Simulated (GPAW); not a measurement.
**ZnGeP2 (I-42d): the P K absorption edge**

What does one-electron theory with a core hole give for the P K edge of ZnGeP2 (I-42d)?

Main program and level: GPAW 26.7.0; X-ray absorption from dipole matrix elements to empty bands, plane-wave PAW LDA.

The database entry behind the starting cell differs from later determinations by our own check (c about 0.5 % long), so it need not match the best structure at ambient conditions.

### 1. Starting point

Symmetry: I-42d, No. 122, tetragonal system. Conventional cell: a = 5.460 Å, b = 5.460 Å, c = 10.760 Å, α = 90.00°, β = 90.00°, γ = 90.00°. Nearest to Ge lie 4 P at 2.31 Å. Nearest to Zn lie 4 P at 2.40 Å. Nearest to P lie 2 Ge at 2.31 Å and 2 Zn at 2.40 Å. Farther neighbours are not listed.

### 2. The field without a hole

A plain self-consistent run shows whether there is a gap, which decides the set-up of the core-hole run.

Input file scf.py:

```python
import numpy as np
from ase import Atoms
from ase.parallel import parprint, paropen
from gpaw import GPAW, PW, FermiDirac, Mixer, MixerDif, setup_paths
from gpaw.test import gen
setup_paths.insert(0, '.')
gen('P', name='nch1s', xcname='LDA', corehole=(1, 0, 0), write_xml=True)
from gpaw.mpi import world
world.barrier()

atoms = Atoms('Ge2Zn2P4',
    cell=[[-2.73, 2.73, 5.38],
     [2.73, -2.73, 5.38],
     [2.73, 2.73, -5.38]],
    scaled_positions=[[0.25, 0.75, 0.5],
     [0.5, 0.5, 0],
     [0.75, 0.25, 0.5],
     [0, 0, 0],
     [0.139, 0.625, 0.014],
     [0.875, 0.861, 0.486],
     [0.611, 0.125, 0.986],
     [0.375, 0.389, 0.514]],
    pbc=True)
atoms.calc = calc = GPAW(legacy_gpaw=True, mode=PW(430), xc='LDA', setups={4: 'nch1s'},
    kpts={'size': (5, 5, 5), 'gamma': True}, occupations=FermiDirac(0.05),
    charge=0, mixer=Mixer(0.1, 5, 50), maxiter=150,
    convergence={'density': 0.0001}, txt='scf.txt')
energy = atoms.get_potential_energy() + calc.get_reference_energy()
ef = calc.get_fermi_level()
out = dict(energy=energy, fermi=ef, forces=atoms.get_forces().tolist())
parprint(f'all-electron energy {energy:.4f} eV, Fermi level {ef:.4f} eV')
ev = np.array([[calc.get_eigenvalues(k, s) for k in range(len(calc.get_ibz_k_points()))] for s in range(calc.get_number_of_spins())])
out['homo'], out['lumo'], out['counts'] = ev[ev < ef].max(), ev[ev > ef].min(), sorted(set((ev < ef).sum((0, 2)).tolist()))
out['filled'] = (ev[:, 0] < ef).sum(1).tolist()
import json
with paropen('out.json', 'w') as f:
    json.dump(out, f)
```

Command:

```sh
> OMP_NUM_THREADS=1 mpirun -n 4 gpaw python scf.py
```

Numbers of over 12 decimals in the logs are rounded to 6 here.

What it wrote:

```text
Input parameters:
  convergence: {density: 0.0001}
  kpts: {gamma: True,
         size: (5, 5, 5)}
  maxiter: 150
  mixer: {backend: pulay,
          beta: 0.1,
          method: separate,
          nmaxold: 5,
          weight: 50}
  mode: {ecut: 430.0,
         name: pw}
  occupations: {fixmagmom: False,
                name: fermi-dirac,
                width: 0.05}
  setups: {4: nch1s}

Initialize ...

[... PAW data sets ...]

Reference energy: -248701.862069  # eV

Spin-paired calculation

[... convergence settings ...]
Symmetries present (total): 1
  [... symmetry matrices ...]

125 k-points: 5 x 5 x 5 Monkhorst-Pack grid
63 k-points in the irreducible part of the Brillouin zone
       k-points in crystal coordinates                weights
   0:     0.00000000    0.00000000    0.00000000          1/125
   1:     0.00000000    0.00000000    0.20000000          2/125
   2:     0.00000000    0.00000000    0.40000000          2/125
   3:     0.00000000    0.20000000   -0.40000000          2/125
   4:     0.00000000    0.20000000   -0.20000000          2/125
   5:     0.00000000    0.20000000    0.00000000          2/125
   6:     0.00000000    0.20000000    0.20000000          2/125
   7:     0.00000000    0.20000000    0.40000000          2/125
   8:     0.00000000    0.40000000   -0.40000000          2/125
   9:     0.00000000    0.40000000   -0.20000000          2/125
          ...
  62:     0.40000000    0.40000000    0.40000000          2/125

Wave functions: Plane wave expansion
  Cutoff energy: 430.000 eV
  Number of coefficients (min, max): 3219, 3266
  Pulay-stress correction: 0.000000 eV/Ang^3 (de/decut=0.000000)
  Using FFTW library
  Wavefunction extrapolation:
    Improved wavefunction reuse through dual PAW basis

Occupation numbers: Fermi-Dirac:
  width: 0.0500  # eV

Eigensolver
   Davidson(niter=2)

Densities:
  Coarse grid: 32*32*32 grid
  Fine grid: 64*64*64 grid
  Total Charge: 0.000000

Density mixing:
  Method: separate
  Backend: pulay
  Linear mixing parameter: 0.1
  old densities: 5
  Width of damping distribution: 1.1
  Damping of long wavelength oscillations: 50

[... Hamiltonian set-up ...]
Number of atoms: 8
Number of atomic orbitals: 42
Number of bands in calculation: 36
Number of valence electrons: 52
Bands to converge: occupied

... initialized

Initializing position-dependent things.

Density initialized from atomic densities
Creating initial wave functions:
  36 bands from LCAO basis set

            P

        Ge

          Zn
           P   Ge
             P

              P
        Zn

Atomic positions and initial magnetic moments

Positions:
   0 Ge     2.730000    0.000000    2.690000    ( 0.0000,  0.0000,  0.0000)
   1 Ge     0.000000    0.000000    5.380000    ( 0.0000,  0.0000,  0.0000)
   2 Zn     0.000000    2.730000    2.690000    ( 0.0000,  0.0000,  0.0000)
   3 Zn     0.000000    0.000000    0.000000    ( 0.0000,  0.0000,  0.0000)
   4 P      1.365000   -1.288560    4.035000    ( 0.0000,  0.0000,  0.0000)
   5 P      1.288560    1.365000    6.725000    ( 0.0000,  0.0000,  0.0000)
   6 P      1.365000    4.018560   -1.345000    ( 0.0000,  0.0000,  0.0000)
   7 P      1.441440    1.365000    1.345000    ( 0.0000,  0.0000,  0.0000)

Unit cell:
           periodic     x           y           z      points  spacing
  1. axis:    yes   -2.730000    2.730000    5.380000    32     0.1522
  2. axis:    yes    2.730000   -2.730000    5.380000    32     0.1522
  3. axis:    yes    2.730000    2.730000   -5.380000    32     0.1207

  Lengths:   6.621948   6.621948   6.621948
  Angles:  131.305557 131.305557  71.328061

Effective grid spacing dv^(1/3) = 0.1698

iter:   1   -40.495403
iter:   2   -40.517332   -0.74  -1.07
iter:   3   -39.938669   -1.27  -1.12
iter:   4   -39.980075   -1.96  -1.40
iter:   5   -39.924335   -1.53  -1.56
iter:   6   -39.872212   -3.16  -2.30
iter:   7   -39.854382   -2.56  -2.31
iter:   8   -39.855878c  -4.08  -2.75
iter:   9   -39.854778c  -3.32  -2.74
iter:  10   -39.854262c  -4.28  -3.28
iter:  11   -39.854300c  -5.06  -3.30
iter:  12   -39.854205c  -4.83  -3.63
iter:  13   -39.854203c  -6.29  -4.04c
iter:  14   -39.854202c  -6.89  -4.51c
iter:  15   -39.854202c  -8.15c -4.57c

Converged after 15 iterations.

Dipole moment: (-0.322095, 0.322095, -0.000000) |e|*Ang

Energy contributions relative to reference atoms: (reference = -248701.862069)

Kinetic:        +53.269033
Potential:      -46.816985
External:        +0.000000
XC:             -46.206238
Entropy (-ST):   -0.000000
Local:           -0.100012
SIC:             +0.000000
--------------------------
Free energy:    -39.854202
Extrapolated:   -39.854202

Showing only first 2 kpts
 Kpt  Band  Eigenvalues  Occupancy
  0    24      4.88656    2.00000
  0    25      4.94343    1.99998
  0    26      6.27122    0.00000
  0    27      6.31994    0.00000

  1    24      4.01898    2.00000
  1    25      4.74504    2.00000
  1    26      6.73379    0.00000
  1    27      7.06050    0.00000

Fermi level: 5.53222

Gap: 1.229 eV
Transition (v -> c):
  (s=0, k=0, n=25, [0.00, 0.00, 0.00]) -> (s=0, k=38, n=26, [0.40, -0.40, -0.40])
Direct/indirect transitions are different
Direct gap: 1.328 eV
Transition at: (s=0, k=0, n=25, [0.00, 0.00, 0.00])

Forces in eV/Ang:
  0 Ge   -0.00000    0.00000   -0.00000
  1 Ge    0.00000   -0.00000   -0.00000
  2 Zn    0.00000    0.00000    0.00000
  3 Zn    0.00000    0.00000    0.00000
  4 P    -0.00000   -0.83404   -0.00000
  5 P     0.83404   -0.00000   -0.00000
  6 P    -0.00000    0.83404   -0.00000
  7 P    -0.83404   -0.00000   -0.00000
Scalar-relativistic atomic LDA calculation for P (Phosphorus, Z=15)
Core hole in 1s state (1s occupation: 2.0)
450 radial gridpoints.
|------------------------------------------------|
|------------------------------------------------|
[... the atom generator's iteration count ...]

Energy contributions:
-------------------------
Kinetic:     +341.479749
XC:           -21.839194
Potential:   -660.402537
-------------------------
Total:       -340.761981

state      eigenvalue         ekin         rmax
-----------------------------------------------
1s^2.0 :   -76.281580   106.327718        0.068
2s^2.0 :    -6.362337    15.621703        0.420
2p^6.0 :    -4.575935    14.804944        0.354
3s^2.0 :    -0.515028     2.181743        1.565
3p^3.0 :    -0.205646     1.462587        1.827
-----------------------------------------------
(units: Bohr and Hartree)

Generating PAW setup
Kinetic energy of the core from tauc = 333.550059
Cutoffs:
rc(s)=1.800
rc(p)=1.800
rc(d)=1.800
rc(vbar)=1.620
rc(comp)=1.800
rc(nct)=1.800

Kinetic energy of the core states: 332.728503
Charge: 0.0
Core electrons: 10.0
Valence electrons: 5.0
Pseudo-core charge: 0.181656
Shape function alpha=3.086
Pseudo-electron charge 5.454854
state    eigenvalue         norm
--------------------------------
3s(2) :    -0.515028     1.126397
*s    :     0.484972
3p(3) :    -0.205646     1.006802
*p    :     0.794354
*d    :     0.000000
--------------------------------

Diagonalizing with gridspacing h=0.050

state   all-electron     PAW
-------------------------------
3s:      -0.515028    -0.515337
3p:      -0.205646    -0.205904
*d:                    0.038554
*f:                    0.072541
-------------------------------
all-electron energy -248741.7163 eV, Fermi level 5.5322 eV
```

Wall time 34 s (4 MPI ranks of Arm Neoverse V2, shared host); peak memory 0.27 GiB.

The mesh shows a gap of 1.23 eV, so the hole is first treated in a charged cell, without the excited electron.

### 3. Spectrum without a core hole, P atom 5

Without a hole the spectrum is the empty density of states of the right symmetry on the absorber, weighted by matrix elements. It needs only the small cell and serves as the baseline. The data set with a hole of occupation 0 only carries the core orbital.

The absorber has 2 Ge at 2.31 Å and 2 Zn at 2.40 Å (distorted tetrahedral, site symmetry 2).

Input file xas.py:

```python
import numpy as np
from ase import Atoms
from ase.parallel import parprint, paropen
from gpaw import GPAW, PW, FermiDirac, Mixer, MixerDif, setup_paths
from gpaw.test import gen
setup_paths.insert(0, '.')
gen('P', name='nch1s', xcname='LDA', corehole=(1, 0, 0), write_xml=True)
from gpaw.mpi import world
world.barrier()

atoms = Atoms('Ge2Zn2P4',
    cell=[[-2.73, 2.73, 5.38],
     [2.73, -2.73, 5.38],
     [2.73, 2.73, -5.38]],
    scaled_positions=[[0.25, 0.75, 0.5],
     [0.5, 0.5, 0],
     [0.75, 0.25, 0.5],
     [0, 0, 0],
     [0.139, 0.625, 0.014],
     [0.875, 0.861, 0.486],
     [0.611, 0.125, 0.986],
     [0.375, 0.389, 0.514]],
    pbc=True)
atoms.calc = calc = GPAW(legacy_gpaw=True, mode=PW(430), xc='LDA', setups={4: 'nch1s'},
    kpts={'size': (5, 5, 5), 'gamma': True}, occupations=FermiDirac(0.02),
    charge=0, mixer=Mixer(0.1, 5, 50), maxiter=150,
    convergence={'density': 0.0001}, txt='scf.txt')
energy = atoms.get_potential_energy() + calc.get_reference_energy()
ef = calc.get_fermi_level()
out = dict(energy=energy, fermi=ef, forces=atoms.get_forces().tolist())
parprint(f'all-electron energy {energy:.4f} eV, Fermi level {ef:.4f} eV')
ev = np.array([[calc.get_eigenvalues(k, s) for k in range(len(calc.get_ibz_k_points()))] for s in range(calc.get_number_of_spins())])
out['homo'], out['lumo'], out['counts'] = ev[ev < ef].max(), ev[ev > ef].min(), sorted(set((ev < ef).sum((0, 2)).tolist()))
out['filled'] = (ev[:, 0] < ef).sum(1).tolist()

from ase.units import Ha
from gpaw.xas import dipole_matrix_elements
nb = int(calc.get_number_of_electrons() / 2) + 98
top, nb = nb, nb + 8 + nb // 12
nscf = calc.fixed_density(kpts={'size': (4, 4, 4), 'gamma': True}, nbands=nb,
    convergence={'bands': top, 'eigenstates': 1e-5}, maxiter=60, txt='nscf.txt')
cell = atoms.cell.array
ops = [cell.T @ U.T @ np.linalg.inv(cell.T) for U in nscf.wfs.kd.symmetry.op_scc]
filled = [26]  # bands filled in the ground state, by spin
E = np.arange(-25, 34, 0.1)
fwhm = np.interp(E, [4, 25], [0.9, 3.5])
Y, X, zero, highest = 0, 0, 1e9, 1e9
for spin in range(nscf.get_number_of_spins()):
    wfs = nscf.wfs
    A = dipole_matrix_elements(wfs.setups[4])
    eps = np.zeros((wfs.kd.nibzkpts, nb))
    d = np.zeros((3, A.shape[1], wfs.kd.nibzkpts, nb), complex)
    for kpt in wfs.kpt_u:
        if kpt.s == spin and 4 in kpt.P_ani:
            eps[kpt.k] = kpt.eps_n * Ha
            d[:, :, kpt.k] = (kpt.weight * wfs.nspins / 2) ** 0.5 * np.inner(A, kpt.P_ani[4])
    world.sum(eps)
    world.sum(d)
    T = np.einsum('amkn,bmkn->abkn', d, d.conj()).real
    T = sum(np.einsum('ai,ijkn,bj->abkn', R, T, R) for R in ops) / len(ops)
    empty = np.ones_like(eps, bool) & (np.arange(nb) >= filled[spin])
    zero, highest = min(zero, eps[empty].min()), min(highest, eps[:, top - 1].min())
    lines = [(eps, T, empty)] if spin == 0 else lines + [(eps, T, empty)]
for eps, T, empty in lines:
    f = np.einsum('aakn->akn', T).reshape(3, -1)
    x = eps.ravel() - zero
    w = np.interp(x, E, fwhm) / 2.35482
    g = np.exp(-0.5 * ((E[:, None] - x) / w) ** 2) / (w * (2 * np.pi) ** 0.5)
    Y = Y + (f * empty.ravel()) @ g.T
    X = X + (f * ~empty.ravel()) @ g.T
out.update(E=E.round(2).tolist(), xas=Y.tolist(), xes=X.tolist(), zero=zero, valid=highest - zero, nk=len(eps), nb=nb)
for i in range(0, len(E), 10):
    parprint(f'{E[i]:7.2f}', *(f'{v:10.3e}' for v in Y[:, i]))
import json
with paropen('out.json', 'w') as f:
    json.dump(out, f)
```

Command:

```sh
> OMP_NUM_THREADS=1 mpirun -n 4 gpaw python xas.py
```

What it wrote:

```text
Input parameters:
  convergence: {density: 0.0001}
  kpts: {gamma: True,
         size: (5, 5, 5)}
  maxiter: 150
  mixer: {backend: pulay,
          beta: 0.1,
          method: separate,
          nmaxold: 5,
          weight: 50}
  mode: {ecut: 430.0,
         name: pw}
  occupations: {fixmagmom: False,
                name: fermi-dirac,
                width: 0.02}
  setups: {4: nch1s}

Initialize ...

[...]
*p    :     0.794354
*d    :     0.000000
--------------------------------

Diagonalizing with gridspacing h=0.050

state   all-electron     PAW
-------------------------------
3s:      -0.515028    -0.515337
3p:      -0.205646    -0.205904
*d:                    0.038554
*f:                    0.072541
-------------------------------
all-electron energy -248741.7163 eV, Fermi level 5.3672 eV
[...]
32.00  2.959e-06  3.082e-06  3.044e-06
  33.00  2.855e-06  3.009e-06  2.850e-06
[key lines of the parts left out:]
Converged after 15 iterations.
Dipole moment: (-0.322095, 0.322095, -0.000000) |e|*Ang
Free energy:    -39.854202
Fermi level: 5.36715
```

It took 100 s on 4 MPI ranks; peak memory 0.43 GiB; 6.6 min of CPU time.

The P K spectrum, P atom 5, no core hole (energy from the lowest empty level; intensity scaled to a mean of 1 over the first 20 eV; polarised curves are means over the symmetry-equivalent atoms):

| E (eV) | isotropic | ε ⊥ c | ε ∥ c |
| --- | --- | --- | --- |
| -2.0 | 0.00 | 0.00 | 0.00 |
| -1.5 | 0.00 | 0.00 | 0.00 |
| -1.0 | 0.00 | 0.00 | 0.00 |
| -0.5 | 0.04 | 0.04 | 0.05 |
| 0.0 | 0.31 | 0.28 | 0.37 |
| 0.5 | 0.97 | 0.91 | 1.10 |
| 1.0 | 1.31 | 1.30 | 1.34 |
| 1.5 | 0.95 | 0.94 | 0.98 |
| 2.0 | 0.69 | 0.64 | 0.80 |
| 2.5 | 1.00 | 0.97 | 1.07 |
| 3.0 | 1.37 | 1.43 | 1.26 |
| 3.5 | 1.51 | 1.55 | 1.42 |
| 4.0 | 1.54 | 1.53 | 1.55 |
| 4.5 | 1.51 | 1.50 | 1.53 |
| 5.0 | 1.32 | 1.33 | 1.29 |
| 5.5 | 1.03 | 1.06 | 0.96 |
| 6.0 | 1.03 | 1.06 | 0.98 |
| 6.5 | 1.24 | 1.26 | 1.20 |
| 7.0 | 1.33 | 1.34 | 1.29 |
| 7.5 | 1.21 | 1.22 | 1.20 |
| 8.0 | 1.07 | 1.05 | 1.09 |
| 8.5 | 1.03 | 1.01 | 1.07 |
| 9.0 | 1.10 | 1.07 | 1.14 |
| 9.5 | 1.12 | 1.09 | 1.19 |
| 10.0 | 1.00 | 0.97 | 1.06 |
| 10.5 | 0.83 | 0.82 | 0.85 |
| 11.0 | 0.77 | 0.78 | 0.75 |
| 11.5 | 0.84 | 0.86 | 0.79 |
| 12.0 | 0.95 | 0.97 | 0.90 |
| 12.5 | 1.01 | 1.02 | 0.99 |
| 13.0 | 1.01 | 1.01 | 1.00 |
| 13.5 | 0.96 | 0.97 | 0.95 |
| 14.0 | 0.90 | 0.91 | 0.89 |
| 14.5 | 0.86 | 0.87 | 0.85 |
| 15.0 | 0.85 | 0.85 | 0.85 |
| 15.5 | 0.85 | 0.85 | 0.86 |
| 16.0 | 0.86 | 0.85 | 0.88 |
| 16.5 | 0.86 | 0.86 | 0.87 |
| 17.0 | 0.85 | 0.85 | 0.84 |
| 17.5 | 0.81 | 0.81 | 0.80 |
| 18.0 | 0.76 | 0.76 | 0.75 |
| 18.5 | 0.71 | 0.71 | 0.72 |
| 19.0 | 0.68 | 0.68 | 0.70 |
| 19.5 | 0.67 | 0.66 | 0.69 |
| 20.0 | 0.67 | 0.66 | 0.69 |
| 20.5 | 0.68 | 0.67 | 0.69 |
| 21.0 | 0.69 | 0.68 | 0.69 |
| 21.5 | 0.69 | 0.69 | 0.68 |
| 22.0 | 0.69 | 0.69 | 0.67 |
| 22.5 | 0.67 | 0.68 | 0.66 |
| 23.0 | 0.65 | 0.66 | 0.64 |
| 23.5 | 0.64 | 0.64 | 0.63 |
| 24.0 | 0.63 | 0.63 | 0.63 |
| 24.5 | 0.64 | 0.63 | 0.64 |
| 25.0 | 0.66 | 0.66 | 0.67 |
| 25.5 | 0.71 | 0.71 | 0.72 |
| 26.0 | 0.77 | 0.77 | 0.78 |
| 26.5 | 0.84 | 0.83 | 0.84 |
| 27.0 | 0.89 | 0.89 | 0.89 |
| 27.5 | 0.93 | 0.94 | 0.93 |
| 28.0 | 0.95 | 0.95 | 0.95 |
| 28.5 | 0.95 | 0.95 | 0.94 |
| 29.0 | 0.92 | 0.92 | 0.92 |
| 29.5 | 0.88 | 0.88 | 0.89 |
| 30.0 | 0.83 | 0.83 | 0.84 |

Main maxima below 24 eV (height): 0.9 eV (1.32), 4.1 eV (1.54), 6.9 eV (1.33), 9.4 eV (1.13) and 12.7 eV (1.02). A K edge sees empty p states on the absorber.

The same matrix elements for filled bands give the P K emission of P atom 5 (ground-state approximation; energy from the lowest empty level, largest value 1):

| E (eV) | emission |
| --- | --- |
| -24.00 | 0.00 |
| -23.25 | 0.00 |
| -22.50 | 0.00 |
| -21.75 | 0.00 |
| -21.00 | 0.00 |
| -20.25 | 0.00 |
| -19.50 | 0.00 |
| -18.75 | 0.00 |
| -18.00 | 0.00 |
| -17.25 | 0.00 |
| -16.50 | 0.00 |
| -15.75 | 0.00 |
| -15.00 | 0.00 |
| -14.25 | 0.01 |
| -13.50 | 0.02 |
| -12.75 | 0.02 |
| -12.00 | 0.01 |
| -11.25 | 0.00 |
| -10.50 | 0.01 |
| -9.75 | 0.07 |
| -9.00 | 0.13 |
| -8.25 | 0.21 |
| -7.50 | 0.17 |
| -6.75 | 0.17 |
| -6.00 | 0.40 |
| -5.25 | 0.70 |
| -4.50 | 0.71 |
| -3.75 | 0.84 |
| -3.00 | 0.99 |
| -2.25 | 0.93 |
| -1.50 | 0.43 |
| -0.75 | 0.03 |
| 0.00 | 0.00 |
| 0.75 | 0.00 |
| 1.50 | 0.00 |
| 2.25 | 0.00 |
| 3.00 | 0.00 |

Emission maxima: -8.0 eV (0.23), -5.0 eV (0.77) and -2.8 eV (1.00).

### 4. Supercell without a hole, the energy reference

The photon energy needs a difference of total energies, so the cell and mesh of the coming hole run are first run without a hole.

scf.py: that of step 2 with these lines changed.

```diff
@@ -10,17 +10,25 @@
 
-atoms = Atoms('Ge2Zn2P4',
+atoms = Atoms('Ge4Zn4P8',
     cell=[[-2.73, 2.73, 5.38],
      [2.73, -2.73, 5.38],
-     [2.73, 2.73, -5.38]],
-    scaled_positions=[[0.25, 0.75, 0.5],
+     [5.46, 5.46, 0]],
+    scaled_positions=[[0, 0.5, 0.25],
+     [0.5, 0, 0.75],
      [0.5, 0.5, 0],
-     [0.75, 0.25, 0.5],
+     [0, 0, 0.5],
+     [0.5, 0, 0.25],
+     [0, 0.5, 0.75],
      [0, 0, 0],
-     [0.139, 0.625, 0.014],
-     [0.875, 0.861, 0.486],
-     [0.611, 0.125, 0.986],
-     [0.375, 0.389, 0.514]],
+     [0.5, 0.5, 0.5],
+     [0.132, 0.618, 0.007],
+     [0.632, 0.118, 0.507],
+     [0.632, 0.618, 0.243],
+     [0.132, 0.118, 0.743],
+     [0.118, 0.632, 0.493],
+     [0.618, 0.132, 0.993],
+     [0.118, 0.132, 0.257],
+     [0.618, 0.632, 0.757]],
     pbc=True)
-atoms.calc = calc = GPAW(legacy_gpaw=True, mode=PW(430), xc='LDA', setups={4: 'nch1s'},
-    kpts={'size': (5, 5, 5), 'gamma': True}, occupations=FermiDirac(0.05),
+atoms.calc = calc = GPAW(legacy_gpaw=True, mode=PW(430), xc='LDA', setups={8: 'nch1s'},
+    kpts={'size': (2, 2, 2), 'gamma': True}, occupations=FermiDirac(0.02),
     charge=0, mixer=Mixer(0.1, 5, 50), maxiter=150,
```

Command:

```sh
> OMP_NUM_THREADS=1 mpirun -n 4 gpaw python scf.py
```

What it wrote:

```text
Input parameters:
  convergence: {density: 0.0001}
  kpts: {gamma: True,
         size: (2, 2, 2)}
  maxiter: 150
  mixer: {backend: pulay,
          beta: 0.1,
          method: separate,
          nmaxold: 5,
          weight: 50}
  mode: {ecut: 430.0,
         name: pw}
  occupations: {fixmagmom: False,
                name: fermi-dirac,
                width: 0.02}
  setups: {8: nch1s}

Initialize ...

[...]
3s(2) :    -0.515028     1.126397
*s    :     0.484972
3p(3) :    -0.205646     1.006802
*p    :     0.794354
*d    :     0.000000
--------------------------------

Diagonalizing with gridspacing h=0.050

state   all-electron     PAW
-------------------------------
3s:      -0.515028    -0.515337
3p:      -0.205646    -0.205904
*d:                    0.038554
*f:                    0.072541
-------------------------------
all-electron energy -497482.8818 eV, Fermi level 5.4472 eV
[key lines of the parts left out:]
Converged after 17 iterations.
Dipole moment: (-0.000005, 0.000002, -24.634862) |e|*Ang
Free energy:    -79.157701
Fermi level: 5.44717
```

Wall time 24 s (4 MPI ranks); peak memory 0.31 GiB; 94 s of CPU time.

Reference energy: -497482.882 eV with the cores included.

[end of part 1 of 3]

[Banner, clock and machine lines of the logs are left out without a mark of their own.]

[Logs are printed without paths, hosts, clocks, repeated set-up lines and the standing remarks that a program may print on its own settings, such as how far it seeks lower states.]

[Hosts, paths, dates, database ids (printed as entryN), source tags and the programs' standing remarks are cut or masked in the printed files.]

[Lists of maxima count a maximum above −3 eV only where it reaches 4 % of the highest in the window and stands out from its surroundings by 2 % of it (1.5 % where it reaches 55 %); shoulders and weaker maxima are passed over, and of the rest the first, up to two pre-edge ones and the few strongest are named.]
